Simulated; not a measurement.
# Angle-resolved view of the (100) face of fcc Ca (6-atom slab)

How far below the vacuum do the levels of the (100) face of fcc Ca (6-atom slab) lie, and where along the normal do they sit?

Method: DFT, PBEsol, plane-wave PAW, default files, scalar-relativistic.

### Step 1. The structure

The cell holds 6 atoms: 6 Ca. Cell: a = 3.952 Å, b = 5.588 Å, c = 29.971 Å, α = 90.0°, β = 90.0°, γ = 135.0°. It derives from Ca. How the cell was made: stoichiometric; both faces alike. Regions: L1, 1 atom (1 Ca); L2, 1 atom (1 Ca); L3, 1 atom (1 Ca); rest, 3 atoms (3 Ca). Vacuum lies along c.

Structure file:

```cif
data_structure
_symmetry_space_group_name_H-M 'P 1'
_symmetry_Int_Tables_number 1
_cell_length_a 3.9516
_cell_length_b 5.5884
_cell_length_c 29.9710
_cell_angle_alpha 90.000
_cell_angle_beta 90.000
_cell_angle_gamma 135.000
_cell_volume 468.00
loop_
_atom_site_label
_atom_site_type_symbol
_atom_site_fract_x
_atom_site_fract_y
_atom_site_fract_z
_atom_site_occupancy
Ca1 Ca 0.00000 0.00000 0.73308 1
Ca2 Ca 0.00000 0.50000 0.63985 1
Ca3 Ca 0.00000 0.00000 0.54662 1
Ca4 Ca 0.00000 0.50000 0.45338 1
Ca5 Ca 0.00000 0.00000 0.36015 1
Ca6 Ca 0.00000 0.50000 0.26692 1
```

### Step 2. Relaxation

Levels and vacuum steps follow bond lengths, so the atoms are relaxed first. 2 atoms are held to stand for the bulk.

Input file input.yaml:

```yaml
crystal:
  lattice:
    - [3.951595536, 0.0, 0.0]
    - [-3.951595536, 3.951595536, 0.0]
    - [0.0, 0.0, 29.971]
  atoms:
    - { symbol: Ca, position: [1.0, 1.0, 0.733075306] }
    - { symbol: Ca, position: [1.0, 0.5, 0.639845184] }
    - { symbol: Ca, position: [1.0, 1.0, 0.546615061] }
    - { symbol: Ca, position: [1.0, 0.5, 0.453384939] }
    - { symbol: Ca, position: [1.0, 1.0, 0.360154816] }
    - { symbol: Ca, position: [1.0, 0.5, 0.266924694] }
kpoints:
  mp_grid: { grid: [10, 10, 1] }
scf:
  occupations: { method: fermi_dirac, width: 0.05 }
  n_extra_bands: 8
hamiltonian:
  xc: pbesol
  pseudopotentials: { kind: paw }
output:
  forces: true
  write_potential: true
  volumetric_format: []
relax:
  f_tol: 0.03
  max_steps: 45
  constraints: [{ sites: [2, 3] }]
```

Command:

```
> dft run input.yaml --threads 4 --pin off --max-ram 10240MiB --backend cpu --events-out ev --progress --plain --runs-dir out
```

Numbers of over 12 decimals in the logs are rounded to 6 here.

Output:

```text
scf.n_extra_bands = 8 over 30 filled bands (N_el = 60.0): the run solves 38 bands
Engine: dft, x86_64-unknown-linux-gnu
Pseudopotentials: kind: paw
Pseudopotential: Ca, paw, valence charge 10, recommended cutoff 420 eV (normal), Ca.paw
Functional definition: PBEsol
  exchange = pbesol_x
  correlation = pbesol_c
Crystal: 6 atoms, lattice volume = 468.000 Å³
Basis set: ecut = 420 eV, 9173 PW (Γ), exchange–correlation on 54×80×432 points (8 copies of the dense FFT grid, shifted against one another)
Bands: 38, of which v1, the nominal top of the filled ones, is band 30 counted from 1 (29 counted from 0)
Symmetry: 16 space group operations
Space group: P4/nmm (ITA 129), of the structure as read, at distance tolerance 7.8e-5 Å
k-points: 21 of 100
Non-local potential: Ca, projectors of the file, l = 0: 3, l = 1: 2, l = 2: 2
PAW form: soft (Blöchl's): semilocal exchange-correlation on the pseudo side does not see the compensation charge
PAW frozen core: Ca, regenerated for the run's functional, and the local potential with it (the file was generated under x = pbe(κ = 0.804, μ = 0.219515), c = pbe(β = 0.066725))
PAW one-centre angular grid: Ca, 110 points (default); XC on 64 Gauss nodes
Initial density: superposition of atomic densities (neutral atoms: chi_scale 0, normalization atom), corrected by the library's trained network
Initial wavefunctions: pseudopotential atomic-orbital guess
Functional: x = pbesol(κ = 0.804, μ = 0.123457), c = pbesol(β = 0.046)
SCF iter   1: F=—  HF=-10761.410423 eV  |F-HF|=—  |Δ(HF+E_count)|=         —  Δρ=2.72e-3  dr2=1.47e0  ethr=1.77e-3  ⟨swp⟩=13.7  Hψ=4757  notcnv=0
preconditioner: auto → LDOS  [metal: Δε(μ)=0.024 eV  Ē_g=2.033 eV  σ=0.050 eV  W_gap=0.12  n_scr=62 (ndim 8)  ℏωp=5.9 eV  f_vac=0.384  D(μ)=8.63/eV (n_scr^D=52)  β→1.0]
SCF iter   2: F=—  HF=-10761.369794 eV  |F-HF|=—  |Δ(HF+E_count)|=   4.06e-2  Δρ=1.15e-3  dr2=3.39e-2  ethr=1.77e-3  ⟨swp⟩=2.1  Hψ=1091  notcnv=0
SCF iter   3: F=—  HF=-10761.369345 eV  |F-HF|=—  |Δ(HF+E_count)|=   4.50e-4  Δρ=7.90e-4  dr2=1.49e-2  ethr=5.65e-5  ⟨swp⟩=2.5  Hψ=1481  notcnv=0
SCF iter   4: F=—  HF=-10761.368573 eV  |F-HF|=—  |Δ(HF+E_count)|=   7.71e-4  Δρ=1.84e-4  dr2=4.70e-4  ethr=2.49e-5  ⟨swp⟩=2.0  Hψ=1125  notcnv=0
SCF iter   5: F=—  HF=-10761.368531 eV  |F-HF|=—  |Δ(HF+E_count)|=   4.24e-5  Δρ=5.34e-5  dr2=4.12e-5  ethr=7.84e-7  ⟨swp⟩=2.0  Hψ=1236  notcnv=0
SCF iter   6: F=-10761.368535 eV  HF=-10761.368536 eV  |F-HF|=1.05e-6  |Δ(HF+E_count)|=   5.80e-6  Δρ=1.32e-5  dr2=2.96e-6  ethr=3.75e-8  ⟨swp⟩=12.9  Hψ=6822  notcnv=0
SCF 1 converged in 6 iterations: F = -10761.368535 eV  dr2 = 2.96e-6
  greatest PAW one-centre occupation: 0.996 electrons in one spin orbital (limit 2), on the Ca atom at site 5 (counted from 0), in its partial waves of l = 0
relax step   1: F+E_penalty+E_count = -10761.36853542 eV  Δ(F+E_penalty+E_count) = +0.000e0 eV  max|allowed force component| = 1.879e-1 eV/Å  Δτ_max = 0.0000 Å  (6 SCF iters, dr2 threshold 2.25e-5 eV, accepted)
Initial density: handed on by an earlier stage of this run
Initial wavefunctions: those handed on with the density
iter 1 solved again at ethr=4.95e-4 eV; its pass at ethr=3.10e-3 eV (dr2=2.97e-1 eV) is discarded
SCF iter   1: F=—  HF=-10761.417229 eV  |F-HF|=—  |Δ(HF+E_count)|=         —  Δρ=1.93e-3  dr2=2.72e-1  ethr=4.95e-4  ⟨swp⟩=1.0  Hψ=3458  notcnv=0
preconditioner: auto → LDOS  [metal: Δε(μ)=0.023 eV  Ē_g=2.053 eV  σ=0.050 eV  W_gap=0.12  n_scr=62 (ndim 8)  ℏωp=5.9 eV  f_vac=0.396  D(μ)=10.03/eV (n_scr^D=62)  β→1.0]
SCF iter   2: F=—  HF=-10761.406109 eV  |F-HF|=—  |Δ(HF+E_count)|=   1.11e-2  Δρ=8.28e-4  dr2=9.42e-3  ethr=4.54e-4  ⟨swp⟩=2.0  Hψ=971  notcnv=0
SCF iter   3: F=—  HF=-10761.405239 eV  |F-HF|=—  |Δ(HF+E_count)|=   8.70e-4  Δρ=5.03e-4  dr2=4.18e-3  ethr=1.57e-5  ⟨swp⟩=2.0  Hψ=1440  notcnv=0
SCF iter   4: F=—  HF=-10761.404868 eV  |F-HF|=—  |Δ(HF+E_count)|=   3.70e-4  Δρ=1.70e-4  dr2=9.07e-4  ethr=6.96e-6  ⟨swp⟩=2.0  Hψ=976  notcnv=0
SCF iter   5: F=—  HF=-10761.405227 eV  |F-HF|=—  |Δ(HF+E_count)|=   3.59e-4  Δρ=5.03e-5  dr2=7.01e-5  ethr=1.51e-6  ⟨swp⟩=1.9  Hψ=843  notcnv=0
SCF iter   6: F=-10761.405227 eV  HF=-10761.405227 eV  |F-HF|=3.31e-7  |Δ(HF+E_count)|=   3.21e-7  Δρ=1.10e-5  dr2=1.20e-6  ethr=3.68e-9  ⟨swp⟩=10.6  Hψ=6186  notcnv=0
SCF 2 converged in 6 iterations: F = -10761.405227 eV  dr2 = 1.20e-6
relax step   2: F+E_penalty+E_count = -10761.40522686 eV  Δ(F+E_penalty+E_count) = -3.669e-2 eV  max|allowed force component| = 1.159e-1 eV/Å  Δτ_max = 0.1488 Å  (6 SCF iters, dr2 threshold 2.21e-6 eV, accepted)
iter 1 solved again at ethr=6.42e-4 eV; its pass at ethr=3.10e-3 eV (dr2=3.85e-1 eV) is discarded
SCF iter   1: F=—  HF=-10761.443874 eV  |F-HF|=—  |Δ(HF+E_count)|=         —  Δρ=2.49e-3  dr2=3.48e-1  ethr=6.42e-4  ⟨swp⟩=1.0  Hψ=3419  notcnv=0
preconditioner: auto → LDOS  [metal: Δε(μ)=0.029 eV  Ē_g=2.073 eV  σ=0.050 eV  W_gap=0.14  n_scr=62 (ndim 8)  ℏωp=5.9 eV  f_vac=0.410  D(μ)=10.08/eV (n_scr^D=62)  β→1.0]
SCF iter   2: F=—  HF=-10761.425800 eV  |F-HF|=—  |Δ(HF+E_count)|=   1.81e-2  Δρ=1.07e-3  dr2=1.50e-2  ethr=5.81e-4  ⟨swp⟩=2.0  Hψ=993  notcnv=0
SCF iter   3: F=—  HF=-10761.424442 eV  |F-HF|=—  |Δ(HF+E_count)|=   1.36e-3  Δρ=5.89e-4  dr2=5.49e-3  ethr=2.50e-5  ⟨swp⟩=2.1  Hψ=1450  notcnv=0
SCF iter   4: F=—  HF=-10761.423984 eV  |F-HF|=—  |Δ(HF+E_count)|=   4.58e-4  Δρ=2.36e-4  dr2=1.24e-3  ethr=9.15e-6  ⟨swp⟩=2.0  Hψ=1032  notcnv=0
SCF iter   5: F=—  HF=-10761.423917 eV  |F-HF|=—  |Δ(HF+E_count)|=   6.65e-5  Δρ=6.80e-5  dr2=1.02e-4  ethr=2.06e-6  ⟨swp⟩=2.0  Hψ=871  notcnv=0
SCF iter   6: F=—  HF=-10761.423911 eV  |F-HF|=—  |Δ(HF+E_count)|=   6.75e-6  Δρ=1.45e-5  dr2=2.86e-6  ethr=1.70e-7  ⟨swp⟩=2.0  Hψ=949  notcnv=0
SCF iter   7: F=—  HF=-10761.424317 eV  |F-HF|=—  |Δ(HF+E_count)|=   4.06e-4  Δρ=9.18e-6  dr2=6.49e-7  ethr=4.77e-9  ⟨swp⟩=2.1  Hψ=1338  notcnv=0
SCF iter   8: F=-10761.424317 eV  HF=-10761.424317 eV  |F-HF|=2.96e-8  |Δ(HF+E_count)|=   5.67e-8  Δρ=2.14e-6  dr2=3.76e-8  ethr=1.67e-10  ⟨swp⟩=10.3  Hψ=6292  notcnv=0
SCF 3 converged in 8 iterations: F = -10761.424317 eV  dr2 = 3.76e-8
relax step   3: F+E_penalty+E_count = -10761.42431678 eV  Δ(F+E_penalty+E_count) = -1.909e-2 eV  max|allowed force component| = 3.153e-2 eV/Å  Δτ_max = 0.1920 Å  (8 SCF iters, accepted)
SCF iter   1: F=—  HF=-10761.425940 eV  |F-HF|=—  |Δ(HF+E_count)|=         —  Δρ=5.84e-4  dr2=5.36e-2  ethr=2.43e-4  ⟨swp⟩=4.0  Hψ=1736  notcnv=0
preconditioner: auto → LDOS  [metal: Δε(μ)=0.031 eV  Ē_g=2.065 eV  σ=0.050 eV  W_gap=0.15  n_scr=62 (ndim 8)  ℏωp=5.9 eV  f_vac=0.410  D(μ)=10.19/eV (n_scr^D=62)  β→1.0]
SCF iter   2: F=—  HF=-10761.424358 eV  |F-HF|=—  |Δ(HF+E_count)|=   1.58e-3  Δρ=2.12e-4  dr2=1.66e-3  ethr=8.94e-5  ⟨swp⟩=1.0  Hψ=966  notcnv=0
SCF iter   3: F=—  HF=-10761.424372 eV  |F-HF|=—  |Δ(HF+E_count)|=   1.35e-5  Δρ=1.78e-4  dr2=8.63e-4  ethr=2.77e-6  ⟨swp⟩=2.2  Hψ=1085  notcnv=0
SCF iter   4: F=—  HF=-10761.424321 eV  |F-HF|=—  |Δ(HF+E_count)|=   5.07e-5  Δρ=6.09e-5  dr2=4.15e-5  ethr=1.44e-6  ⟨swp⟩=2.0  Hψ=924  notcnv=0
SCF iter   5: F=—  HF=-10761.424715 eV  |F-HF|=—  |Δ(HF+E_count)|=   3.94e-4  Δρ=1.23e-5  dr2=1.87e-6  ethr=6.91e-8  ⟨swp⟩=2.0  Hψ=1186  notcnv=0
SCF iter   6: F=—  HF=-10761.424715 eV  |F-HF|=—  |Δ(HF+E_count)|=   3.79e-7  Δρ=6.36e-6  dr2=2.75e-7  ethr=3.12e-9  ⟨swp⟩=2.0  Hψ=1342  notcnv=0
SCF iter   7: F=-10761.424715 eV  HF=-10761.424715 eV  |F-HF|=1.12e-9  |Δ(HF+E_count)|=   4.29e-8  Δρ=1.42e-6  dr2=3.30e-8  ethr=1.67e-10  ⟨swp⟩=10.6  Hψ=5113  notcnv=0
SCF 4 converged in 7 iterations: F = -10761.424715 eV  dr2 = 3.30e-8
relax step   4: F+E_penalty+E_count = -10761.42471543 eV  Δ(F+E_penalty+E_count) = -3.987e-4 eV  max|allowed force component| = 1.728e-2 eV/Å  Δτ_max = 0.0346 Å  (7 SCF iters, accepted)
NSCF: frozen V_eff on 21 k-points
the band table was solved once a step of the walk had ended and its energy, with any forces and stress, was formed, with the checks that follow a solve (4141 applications of the Hamiltonian). They found nothing against the state; the energy, forces and stress were not computed again (output.eigenvalues in the input reference)
WARN: The output density's exchange-correlation potential varies sharply where the density is thin. Do not read a vacuum level from v_tot or v_xc, or from such a field of the output density. On a cell that repeats whose density bears no net charge and no dipole along the vacuum's axis use v_es (v_loc + v_h of the components); under efield.dipole_correction with no amplitude use v_es + v_field, which holds any externa [...]
SCF converged after 7 iterations
Free energy (F): -10761.424715 eV
Harris-Foulkes:  -10761.424715 eV  (|F-HF|=1.12e-9)
Internal energy: -10761.346608 eV  (E = F + TS)
E sigma→0 (E₀):  -10761.385662 eV
Entropy (-TS):   -0.078108 eV (-13.018 meV/atom)
Fermi energy:    1.453067 eV
--- Per-component energies (eV) ---
  E_band       = -1262.812534
  E_kinetic    = 1649.536368
  E_local      = -28315.430053  (includes V_loc(G=0)·N_el)
  E_nonlocal   = 388.107079
  E_hartree    = 13205.237103
  E_xc         = -803.698163
  E_vxc        = -1006.815013  (∫ρ·V_xc dr)
  E_paw        = -5020.177454  (= ΣΔE_a)
  E_vpaw       = -388.705283  (= ΣTr[D̂ρ^β])
  E_aug_tail   = -0.000034  (compensation charges beyond the density's cutoff)
  E_ewald      = 8134.365781
  E_core_change = 0.712766  (= ΣΔE_core)
  E_smearing   = -0.078108  (= −TS)
  E_closure    = -0.000000  (closes the sum)
  Σ components = -10761.424715   (vs F -10761.424715, Δ=0.00e0)
--- Forces (eV/Å), atoms counted from 1 ---
  atom   1  Ca     0.00000000     0.00000000    -0.00638943
  atom   2  Ca     0.00000000     0.00000000     0.01728233
  atom   3  Ca     0.00000000     0.00000000    -0.13644413
  atom   4  Ca     0.00000000     0.00000000     0.13644413
  atom   5  Ca     0.00000000     0.00000000    -0.01728233
  atom   6  Ca     0.00000000     0.00000000     0.00638943
  max |Σ_I F_I| component: 3.47e-18 eV/Å
--- Band table (eV; the first three rows and the last of 21) ---
  k-point 0: bands = [... 26 lower, -1.5434, -0.7934, 0.0562, 0.7391, 1.9584, 1.9825, 2.0047, 2.0660, ... 4 higher]
  k-point 1: bands = [... 26 lower, -1.4407, -0.6955, 0.1474, 0.8275, 1.9488, 2.0224, 2.0574, 2.0616, ... 4 higher]
  k-point 2: bands = [... 26 lower, -1.1420, -0.4140, 0.4065, 1.0774, 1.8254, 1.9284, 2.1483, 2.2019, ... 4 higher]
  k-point 20: bands = [... 26 lower, 1.2638, 1.2638, 1.5826, 1.5826, 1.9518, 1.9518, 1.9525, 1.9525, ... 4 higher]
--- Relaxed structure (4 steps of the walk, 4 accepted, 0 SCFs on fresh bases) ---
  F+E_penalty+E_count = -10761.42471543 eV   max|allowed force component| = 1.728e-2 eV/Å
  atoms:
    - { symbol: Ca, position: [1.0, 1.0, 0.720951] }
    - { symbol: Ca, position: [1.0, 0.5, 0.634466] }
    - { symbol: Ca, position: [1.0, 1.0, 0.546615061] }
    - { symbol: Ca, position: [1.0, 0.5, 0.453385] }
    - { symbol: Ca, position: [1.0, 1.0, 0.365534] }
    - { symbol: Ca, position: [1.0, 0.5, 0.279049] }
```

Elapsed: 16 s, on 4 threads of Intel Xeon Platinum 8488C (Sapphire Rapids), shared host; peak memory 1 GiB; 60 s of CPU time.

Relaxation path:

| step | energy less that of the first step (eV) | largest force component (eV/Å) |
| --- | --- | --- |
| 1 | 0.0000 | 0.1879 |
| 2 | -0.0367 | 0.1159 |
| 3 | -0.0558 | 0.0315 |
| 4 | -0.0562 | 0.0173 |

The run keeps the 16 symmetry operations that it works with, so distortions that break them were not tested.

The atoms that moved most (Å):

| atom | dx | dy | dz | length |
| --- | --- | --- | --- | --- |
| Ca1 | 0.000 | 0.000 | -0.363 | 0.363 |
| Ca6 | 0.000 | 0.000 | 0.363 | 0.363 |
| Ca2 | 0.000 | 0.000 | -0.161 | 0.161 |
| Ca5 | 0.000 | 0.000 | 0.161 | 0.161 |

Final coordinates:

```cif
data_structure
_symmetry_space_group_name_H-M 'P 1'
_symmetry_Int_Tables_number 1
_cell_length_a 3.9516
_cell_length_b 5.5884
_cell_length_c 29.9710
_cell_angle_alpha 90.000
_cell_angle_beta 90.000
_cell_angle_gamma 135.000
_cell_volume 468.00
loop_
_atom_site_label
_atom_site_type_symbol
_atom_site_fract_x
_atom_site_fract_y
_atom_site_fract_z
_atom_site_occupancy
Ca1 Ca 0.00000 0.00000 0.72095 1
Ca2 Ca 0.00000 0.50000 0.63447 1
Ca3 Ca 0.00000 0.00000 0.54662 1
Ca4 Ca 0.00000 0.50000 0.45338 1
Ca5 Ca 0.00000 0.00000 0.36553 1
Ca6 Ca 0.00000 0.50000 0.27905 1
```

Numbers from this step:

* free energy: -10761.4247 eV
* energy at zero smearing: -10761.3857 eV
* smearing term TS: 0.07811 eV
* Fermi energy: 1.453 eV
* symmetry operations: 16
* work function, upper face: 2.785 eV
* work function, lower face: 2.785 eV

The relaxation ends 9.4 meV an atom lower, with a largest force component of 0.017 eV/Å on the free atoms.

### Step 3. Bands by layer

The main run: bands along the zone's path, each state's share in the top and middle regions, the DOS and the planar potential.

Input file input.yaml:

```yaml
crystal:
  lattice:
    - [3.951595536, 0.0, 0.0]
    - [-3.951595536, 3.951595536, 0.0]
    - [0.0, 0.0, 29.971]
  atoms:
    - { symbol: Ca, position: [1.0, 1.0, 0.720950509] }
    - { symbol: Ca, position: [1.0, 0.5, 0.6344664678] }
    - { symbol: Ca, position: [1.0, 1.0, 0.546615061] }
    - { symbol: Ca, position: [1.0, 0.5, 0.453384939] }
    - { symbol: Ca, position: [1.0, 1.0, 0.3655335322] }
    - { symbol: Ca, position: [1.0, 0.5, 0.279049491] }
kpoints:
  mp_grid: { grid: [14, 14, 1] }
scf:
  occupations: { method: fermi_dirac, width: 0.05 }
  n_extra_bands: 15
hamiltonian:
  xc: pbesol
  pseudopotentials: { kind: paw }
output:
  forces: true
  write_potential: true
  volumetric_format: []
  efg: { contact_densities: true }
  dos:
    projected: true
    de: 0.05
    e_range: [-30, 12]
    method: { smearing: { sigma: 0.15, scheme: gaussian } }
  eigenstates:
    kpoints:
      - [0.5, 0.0, 0.0]
      - [0.45833333, 0.0, 0.0]
      - [0.41666667, 0.0, 0.0]
      - [0.375, 0.0, 0.0]
      - [0.33333333, 0.0, 0.0]
      - [0.29166667, 0.0, 0.0]
      # [... 29 more points ...]
      - [0.05555556, 0.05555556, 0.0]
      - [0.02777778, 0.02777778, 0.0]
    e_range: [-8.0, 4.0]
    unfold:
      supercell_matrix: [[1, 0, 0], [0, 1, 0], [0, 0, 1]]
      layers:
        axis: 3
        edges: [0.145587, 0.322292, 0.456757, 0.543243, 0.677708, 0.854413]
```

Output:

```text
[...]
Crystal: 6 atoms, lattice volume = 468.000 Å³
Basis set: ecut = 420 eV, 9173 PW (Γ), exchange–correlation on 54×80×432 points (8 copies of the dense FFT grid, shifted against one another)
Bands: 45, of which v1, the nominal top of the filled ones, is band 30 counted from 1 (29 counted from 0)
Symmetry: 16 space group operations
[...]
k-points: 36 of 196
[...]
SCF iter   1: F=—  HF=-10761.456994 eV  |F-HF|=—  |Δ(HF+E_count)|=         —  Δρ=2.31e-3  dr2=8.00e-1  ethr=1.77e-3  ⟨swp⟩=13.8  Hψ=10138  notcnv=0  defer=18
[...]
SCF iter   8: F=-10761.431016 eV  HF=-10761.431016 eV  |F-HF|=6.69e-8  |Δ(HF+E_count)|=   3.56e-8  Δρ=2.72e-6  dr2=7.97e-8  ethr=1.67e-10  ⟨swp⟩=21.2  Hψ=11728  notcnv=0
SCF 1 converged in 8 iterations: F = -10761.431016 eV  dr2 = 7.97e-8
[...]
NSCF: frozen V_eff on 37 k-points
[...]
SCF converged after 8 iterations
Free energy (F): -10761.431016 eV
[...]
Internal energy: -10761.362025 eV  (E = F + TS)
E sigma→0 (E₀):  -10761.396520 eV
Entropy (-TS):   -0.068991 eV (-11.499 meV/atom)
Fermi energy:    1.446990 eV
[...]
--- Forces (eV/Å), atoms counted from 1 ---
  atom   1  Ca     0.00000000     0.00000000    -0.01094490
  atom   2  Ca     0.00000000     0.00000000     0.01886184
  atom   3  Ca    -0.00000000     0.00000000    -0.14170994
  atom   4  Ca    -0.00000000     0.00000000     0.14170994
  atom   5  Ca     0.00000000     0.00000000    -0.01886184
  atom   6  Ca     0.00000000     0.00000000     0.01094490
  max |Σ_I F_I| component: 1.04e-17 eV/Å
--- PAW observables at the nuclei: V_zz in 10²¹ V/m², potentials from the cell's mean, atoms counted from 1 ---
  atom   1  Ca V_zz =    +1.680669   η = 0.0000   by run symmetry: allowed
            electrostatic potential = -2205.290001 V   contact ρ = 41146.983017 e/Å³
  atom   2  Ca V_zz =    +0.214614   η = 0.0000   by run symmetry: allowed
            electrostatic potential = -2206.028610 V   contact ρ = 41145.626678 e/Å³
  atom   3  Ca V_zz =    -0.004256   η = 0.0000   by run symmetry: allowed
            electrostatic potential = -2205.855555 V   contact ρ = 41145.655740 e/Å³
  atom   4  Ca V_zz =    -0.004256   η = 0.0000   by run symmetry: allowed
            electrostatic potential = -2205.855555 V   contact ρ = 41145.655740 e/Å³
  atom   5  Ca V_zz =    +0.214614   η = 0.0000   by run symmetry: allowed
            electrostatic potential = -2206.028610 V   contact ρ = 41145.626678 e/Å³
  atom   6  Ca V_zz =    +1.680669   η = 0.0000   by run symmetry: allowed
            electrostatic potential = -2205.290001 V   contact ρ = 41146.983017 e/Å³
--- Band table (eV; the first three rows and the last of 36) ---
  k-point 0: bands = [... 26 lower, -1.5399, -0.7922, 0.0569, 0.7418, 1.9614, 1.9797, 2.0021, 2.0679, ... 11 higher]
  k-point 1: bands = [... 26 lower, -1.4873, -0.7420, 0.1038, 0.7872, 1.9591, 2.0024, 2.0286, 2.0659, ... 11 higher]
  k-point 2: bands = [... 26 lower, -1.3319, -0.5945, 0.2405, 0.9194, 1.9226, 2.0185, 2.0814, 2.1113, ... 11 higher]
  k-point 35: bands = [... 26 lower, 1.2660, 1.2660, 1.5857, 1.5857, 1.9558, 1.9558, 1.9566, 1.9566, ... 11 higher]
```

The job ended after 16 s (4 threads; peak memory 1.2 GiB; 60 s of CPU time).

Reading the cycles: dr2 is the Hartree energy of the density residual (eV), the measure of convergence; HF is the Harris–Foulkes estimate of the energy, which meets the free energy F at convergence.

This step gave:

| Item | Value |
| --- | --- |
| free energy | -10761.4310 eV |
| energy at zero smearing | -10761.3965 eV |
| smearing term TS | 0.06899 eV |
| Fermi energy | 1.447 eV |
| zero of energy | Fermi level |
| share of occupied states in no projected shell | 0.0628 of the occupied states in the window |
| DOS at the Fermi level | 8.049 states/eV/cell |
| work function, upper face | 2.789 eV |
| work function, lower face | 2.789 eV |

A(k,E), total over k along the path and E. Zero: Fermi level.

Ten even steps from '0' (0.0 eV⁻¹) to '9' (12.1 eV⁻¹), each cell a mean:
```
554665323345457754457653234454
014343333333333554785433333333
789985333454333479544553334543
996433455433333355444444554333
654210000033333343323200000333
432111101112000322442111011120
011111010011434111341010101123
001110111101452112221101110014
001101000111112321002010001111
000110111011000000001111110110
000011100111000000000111001110
000012111110000000000020111100
000001211200000000000012121000
000000011000000000000000110000
000000000000000000000000000000
000000000000000000000000000000
000000000000000000000000000000
000000000000000000000000000000
000000000000000000000000000000
000000000000000000000000000000
000000000000000000000000000000
000000000000000000000000000000
```
Columns: k along the path (Å⁻¹) from 0 to 4.49 (not evenly spaced); rows upwards: E (eV) from -7.7 to 1.92.

[end of part 1 of 2]

[Logs are printed without paths, hosts, clocks, repeated set-up lines and the standing remarks that a program may print on its own settings, such as how far it seeks lower states.]

[Hosts, paths, dates, database ids (printed as entryN), source tags and the programs' standing remarks are cut or masked in the printed files.]

[Maps of the electrostatic potential energy from the program leave out the sawtooth potential of an applied field or a dipole correction, so their vacuum need not be flat; work functions include it.]
